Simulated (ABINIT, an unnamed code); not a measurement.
# CaF2 (Fluorite): changed settings of a GW run in ABINIT, part 2 of 2

What do changed inputs do to GW on CaF2 (Fluorite)?

ABINIT 10.8.3.22 (patched build); LDA and many-body steps on it, plane waves. Known limits of the many-body steps: not at the basis limit; coarse k mesh.

So far. Step 2 (Screening, 4×4×4 mesh, 38 bands, screening to 114.3 eV): Local fields lower ε∞ by 7 %. On a Γ-centred mesh this coarse the value itself is usually too large, while a short band sum pulls it down. Step 3 (Base): The gap on the mesh goes from 6.95 eV to 10.73 eV, a correction of +3.79 eV.

## 4. No symmetry in the self-energy

Level of this step: G0W0 on LDA, plane waves, norm-conserving pseudopotentials (ABINIT).

File run.abi:

```
acell 3*1.0 Angstrom
rprim 
  0.000000000000 2.731000000000 2.731000000000
  2.731000000000 0.000000000000 2.731000000000
  2.731000000000 2.731000000000 -0.000000000000
ntypat 2
znucl 20 9
natom 3
typat 1 2 2
xred 
  0.000000000000 0.000000000000 0.000000000000
  0.250000000000 0.250000000000 0.250000000000
  0.750000000000 0.750000000000 0.750000000000
pp_dirpath "pseudos"
pseudos "Ca.upf, F.upf"
ecut 36
ngkpt 4 4 4
nshiftk 1
shiftk 0 0 0
kptopt 1
chksymbreak 0
istwfk *1
occopt 1
irdwfk 1
optdriver 4
nband 38
gwcalctyp 0
ecutsigx 36
symsigma 0
nkptgw 2
kptgw 
  0.5000000000 0.5000000000 0.0000000000
  0.0000000000 0.0000000000 0.0000000000
bdgw 
  10 14
  10 15
ecuteps 4.2
irdscr 1
ppmodel 1
indata_prefix "in"
outdata_prefix "out"
tmpdata_prefix "tmp"
```

Run with:

```console
$ abinit run.abi > log
```

Log:

```text
.Version 10.8.3.22 of ABINIT. v10.8.2 released Aug 2026.

 Symmetries : space group Fm -3 m (#225); Bravais cF (face-center cubic)
[... echo of the input left out ...]
== DATASET  1 ==================================================================
-   mpi_nproc: 1, omp_nthreads: -1 (-1 if OMP is not activated)

--- !DatasetInfo
iteration_state: {dtset: 1, }
dimensions: {natom: 3, nkpt: 8, mband: 38, nsppol: 1, nspinor: 1, nspden: 1, mpw: 2874, }
cutoff_energies: {ecut:  36.0, pawecutdg:  -1.0, }
electrons: {nelect:   2.40000000E+01, charge:   0.00000000E+00, occopt:   1.00000000E+00, tsmear:   1.00000000E-02, }

 SIGMA: Calculation of the GW corrections

 Based on a program developped by R.W. Godby, V. Olevano, G. Onida, and L. Reining.
 Incorporated in ABINIT by V. Olevano, G.-M. Rignanese, and M. Torrent.
.Using double precision arithmetic ; gwpc =  8

[... cell and pseudopotentials left out ...]
--------------------------------------------------------------------------------

 ==== K-mesh for the wavefunctions ====
 Number of points in the irreducible wedge :     8
[... list of points left out ...]
 Together with 48 symmetry operations and time-reversal symmetry
 yields    64 points in the full Brillouin Zone.

 ==== Q-mesh for screening function ====
 Number of points in the irreducible wedge :     8
[... list of points left out ...]
 Together with 48 symmetry operations and time-reversal symmetry
 yields    64 points in the full Brillouin Zone.

 vcoul_init : cutoff-mode = AUXILIARY_FUNCTION
 q-points for optical limit:   1
     1)      0.000010    0.000020    0.000030
 setmesh: FFT mesh size selected  =    40x   40x   40
          total number of points  =        64000

 Number of electrons calculated from density =   24.0000; Expected =   24.0000
[...]
number of omega for Sigma on real axis              0
 max omega for Sigma on real axis  [eV]           0.00
 zcut for avoiding poles [eV]                     0.10

 EPSILON^-1 parameters (SCR file):
 dimension of the eps^-1 matrix on file            113
 dimension of the eps^-1 matrix used               113
 number of plane-waves for wavefunctions          2741
 number of bands                                    38
 number of q-points in IBZ                           8
 number of frequencies                               2
 number of real frequencies                          1
 number of imag frequencies                          1

 matrix elements of self-energy operator (all in [eV])

 Perturbative Calculation

--- !SelfEnergy_ee
iteration_state: {dtset: 1, }
kpoint     : [   0.500,    0.500,    0.000, ]
spin       : 1
KS_gap     :    7.900
QP_gap     :   12.824
Delta_QP_KS:    4.924
data: !SigmaeeData |
     Band     E0 <VxcDFT>   SigX SigC(E0)      Z dSigC/dE  Sig(E)    E-E0       E
       10   0.379 -22.250 -29.925   5.316   0.812  -0.231 -24.165  -1.916  -1.537
       11   0.379 -22.250 -29.925   5.317   0.812  -0.231 -24.165  -1.915  -1.536
       12   0.748 -22.832 -30.578   5.402   0.812  -0.231 -24.735  -1.903  -1.155
[...]
--- !SelfEnergy_ee
iteration_state: {dtset: 1, }
kpoint     : [   0.000,    0.000,    0.000, ]
spin       : 1
KS_gap     :    7.206
QP_gap     :   11.041
Delta_QP_KS:    3.835
data: !SigmaeeData |
     Band     E0 <VxcDFT>   SigX SigC(E0)      Z dSigC/dE  Sig(E)    E-E0       E
[...]
14   9.815 -14.791  -7.132  -3.186   0.875  -0.143 -10.879   3.912  13.727
       15   9.815 -14.791  -7.132  -3.184   0.875  -0.143 -10.878   3.913  13.728

== END DATASET(S) ==============================================================
================================================================================

 -outvars: echo values of variables after computation  --------
           etotal      0.0000000000E+00
            nband          38
             nkpt           8
          spgroup         225
 [... the other variables as echoed above ...]

 Calculation completed.
```

Hardware: 1 MPI rank of Arm Neoverse V2, shared host.

This step gave:

```
G0W0 gap on the points computed              : 10.73 eV
starting gap on the mesh                     : 6.948 eV
k of the valence top                         : 0.5, 0.5, 0
k of the conduction bottom                   : 0, 0, 0
Z at the valence top                         : 0.812
Z at the conduction bottom                   : 0.89
least direct G0W0 gap on the computed points : 11.04 eV
```

Against G0W0 in ABINIT (4×4×4 mesh, 38 bands, screening to 114.3 eV, Godby-Needs plasmon pole), the gap moves by +0.000 eV.

## 5. Point off the mesh

run.abi: that of step 4 with these lines changed.

```diff
@@ -28,10 +28,8 @@
 ecutsigx 36
-symsigma 0
-nkptgw 2
+symsigma 1
+nkptgw 1
 kptgw 
-  0.5000000000 0.5000000000 0.0000000000
-  0.0000000000 0.0000000000 0.0000000000
+  0.137 0.291 0
 bdgw 
-  10 14
-  10 15
+  12 13
 ecuteps 4.2
```

Run with:

```console
$ abinit run.abi > log
```

Log:

```text
.Version 10.8.3.22 of ABINIT. v10.8.2 released Aug 2026.

 Symmetries : space group Fm -3 m (#225); Bravais cF (face-center cubic)
================================================================================
 Values of the parameters that define the memory need of the present run
     intxc =       0    ionmov =       0      iscf =       7    lmnmax =       6
     lnmax =       6     mgfft =      40  mpssoang =       3    mqgrid =    3001
     natom =       3  nloc_mem =       1    nspden =       1   nspinor =       1
    nsppol =       1      nsym =      48    n1xccc =    2501    ntypat =       2
    occopt =       1   xclevel =       1
-    mband =          38        mffmem =           1         mkmem =           8
       mpw =        2874          nfft =       64000          nkpt =           8
================================================================================
  Rough estimation (10% accuracy) of disk space for files :
================================================================================

--------------------------------------------------------------------------------
------------- Echo of variables that govern the present computation ------------
--------------------------------------------------------------------------------
 -outvars: echo values of preprocessed input variables --------
            acell      1.8897261259E+00  1.8897261259E+00  1.8897261259E+00 Bohr

             bdgw          12      13
      chksymbreak           0
             ecut      3.60000000E+01 Hartree
          ecuteps      4.20000000E+00 Hartree
         ecutsigx      3.60000000E+01 Hartree
          ecutwfn      3.60000000E+01 Hartree
-          fftalg         112
           irdscr           1
           irdwfk           1

              ixc       -1012
[...]
Unit cell volume ucvol=  2.7491073E+02 bohr^3
 Angles (23,13,12)=  6.00000000E+01  6.00000000E+01  6.00000000E+01 degrees

--- Pseudopotential description ------------------------------------------------
- Ca Generated using ONCVPSP code by D. R. Hamann
- 20.00000  10.00000  180309                  znucl, zion, pspdat
12 -1012 2 -1 1724                            pspcod,pspxc,lmax,lloc,mmax
     nproj     2     2     2
  pspatm : epsatm=   12.51424511
         --- l  ekb(1:nproj) -->
[...]
pspatm: atomic psp has been read  and splines computed

- F Generated using ONCVPSP code by D. R. Hamann
-  9.00000   7.00000  201202                  znucl, zion, pspdat
12 -1012 2 -1 824                             pspcod,pspxc,lmax,lloc,mmax
     nproj     2     2     1
  pspatm : epsatm=    4.94580260
         --- l  ekb(1:nproj) -->
             0    6.487052    1.061847
             1   -4.029087   -1.312559
             2   -2.364936
 pspatm: atomic psp has been read  and splines computed

   5.37740407E+02                                ecore*ucvol(ha*bohr**3)
--------------------------------------------------------------------------------

 ==== K-mesh for the wavefunctions ====
 Number of points in the irreducible wedge :     8
 Reduced coordinates and weights :

     1)     0.00000000E+00  0.00000000E+00  0.00000000E+00       0.01563
     2)     2.50000000E-01  0.00000000E+00  0.00000000E+00       0.12500
     3)     5.00000000E-01  0.00000000E+00  0.00000000E+00       0.06250
[...]
7)     5.00000000E-01  5.00000000E-01  0.00000000E+00       0.04688
     8)    -2.50000000E-01  5.00000000E-01  2.50000000E-01       0.09375

 Together with 48 symmetry operations and time-reversal symmetry
 yields    64 points in the full Brillouin Zone.

--- !ERROR
message: |
    k-point [ 1.3700E-01,  2.9100E-01,  0.0000E+00]  not in the list of k points treated in the preparatory SCF run.
     Change kptgw, or shiftk of previous run.

--- from the log ---
k-point [ 1.3700E-01,  2.9100E-01,  0.0000E+00]  not in the list of k points treated in the preparatory SCF run.
     Change kptgw, or shiftk of previous run.
```

Hardware: 1 MPI rank.

The run stopped with an error.

The program's words: k-point [ 1.3700E-01,  2.9100E-01,  0.0000E+00]  not in the list of k points treated in the preparatory SCF run. Change kptgw, or shiftk of previous run.

The fault put into this input: point off the mesh.

## 6. Side by side

```
                           run   mesh  bands  screening cutoff (eV)  DFT gap (eV)  gap on the mesh (eV)  direct (eV)  ε∞ used
                          base  4×4×4     38                  114.3         6.948                10.735       11.042     2.22
no symmetry in the self-energy  4×4×4     38                  114.3         6.948                10.735       11.041     2.22
```

## 7. Results

| Property | Result |
| --- | --- |
| base | 10.735 eV |
| no symmetry in the self-energy | 10.735 eV |
| known limits | not at the basis limit; coarse k mesh |

**Reading.** No symmetry in the self-energy: no change against base (keys changed: symsigma). Bands and cutoff are finite, so the gap is not at the basis limit. The miss can reach some tenths of an eV and take either sign; the mesh is an error of its own. In the G0W0 runs levels were corrected at 2 k points alone, so a gap called «on the mesh» is the least over those, and an edge elsewhere would be missed. The 4×4×4 mesh is coarse for this cell, which bears on the long-range parts of exchange and screening.

[Paths, hosts, dates, memory and timing lines, banners, echoed tables and standing remarks are left out of the program output.]

[Logs are printed without paths, hosts, clocks, repeated set-up lines and the standing remarks that a program may print on its own settings, such as how far it seeks lower states.]

[Runs of the session that timed out or met a known fault of the program may be left out.]

[Hosts, paths, dates, database ids (printed as entryN), source tags and the programs' standing remarks are cut or masked in the printed files.]

[G0W0 gaps are taken among the corrected bands and points alone; a level outside them can change the order at an edge.]

[Where the unnamed code stands beside ABINIT at settings called matched, ABINIT's density can come from a denser mesh and the files from another edition; pairs whose starting gaps differed by over 0.03 eV were left out, so agreement reads better than it is.]
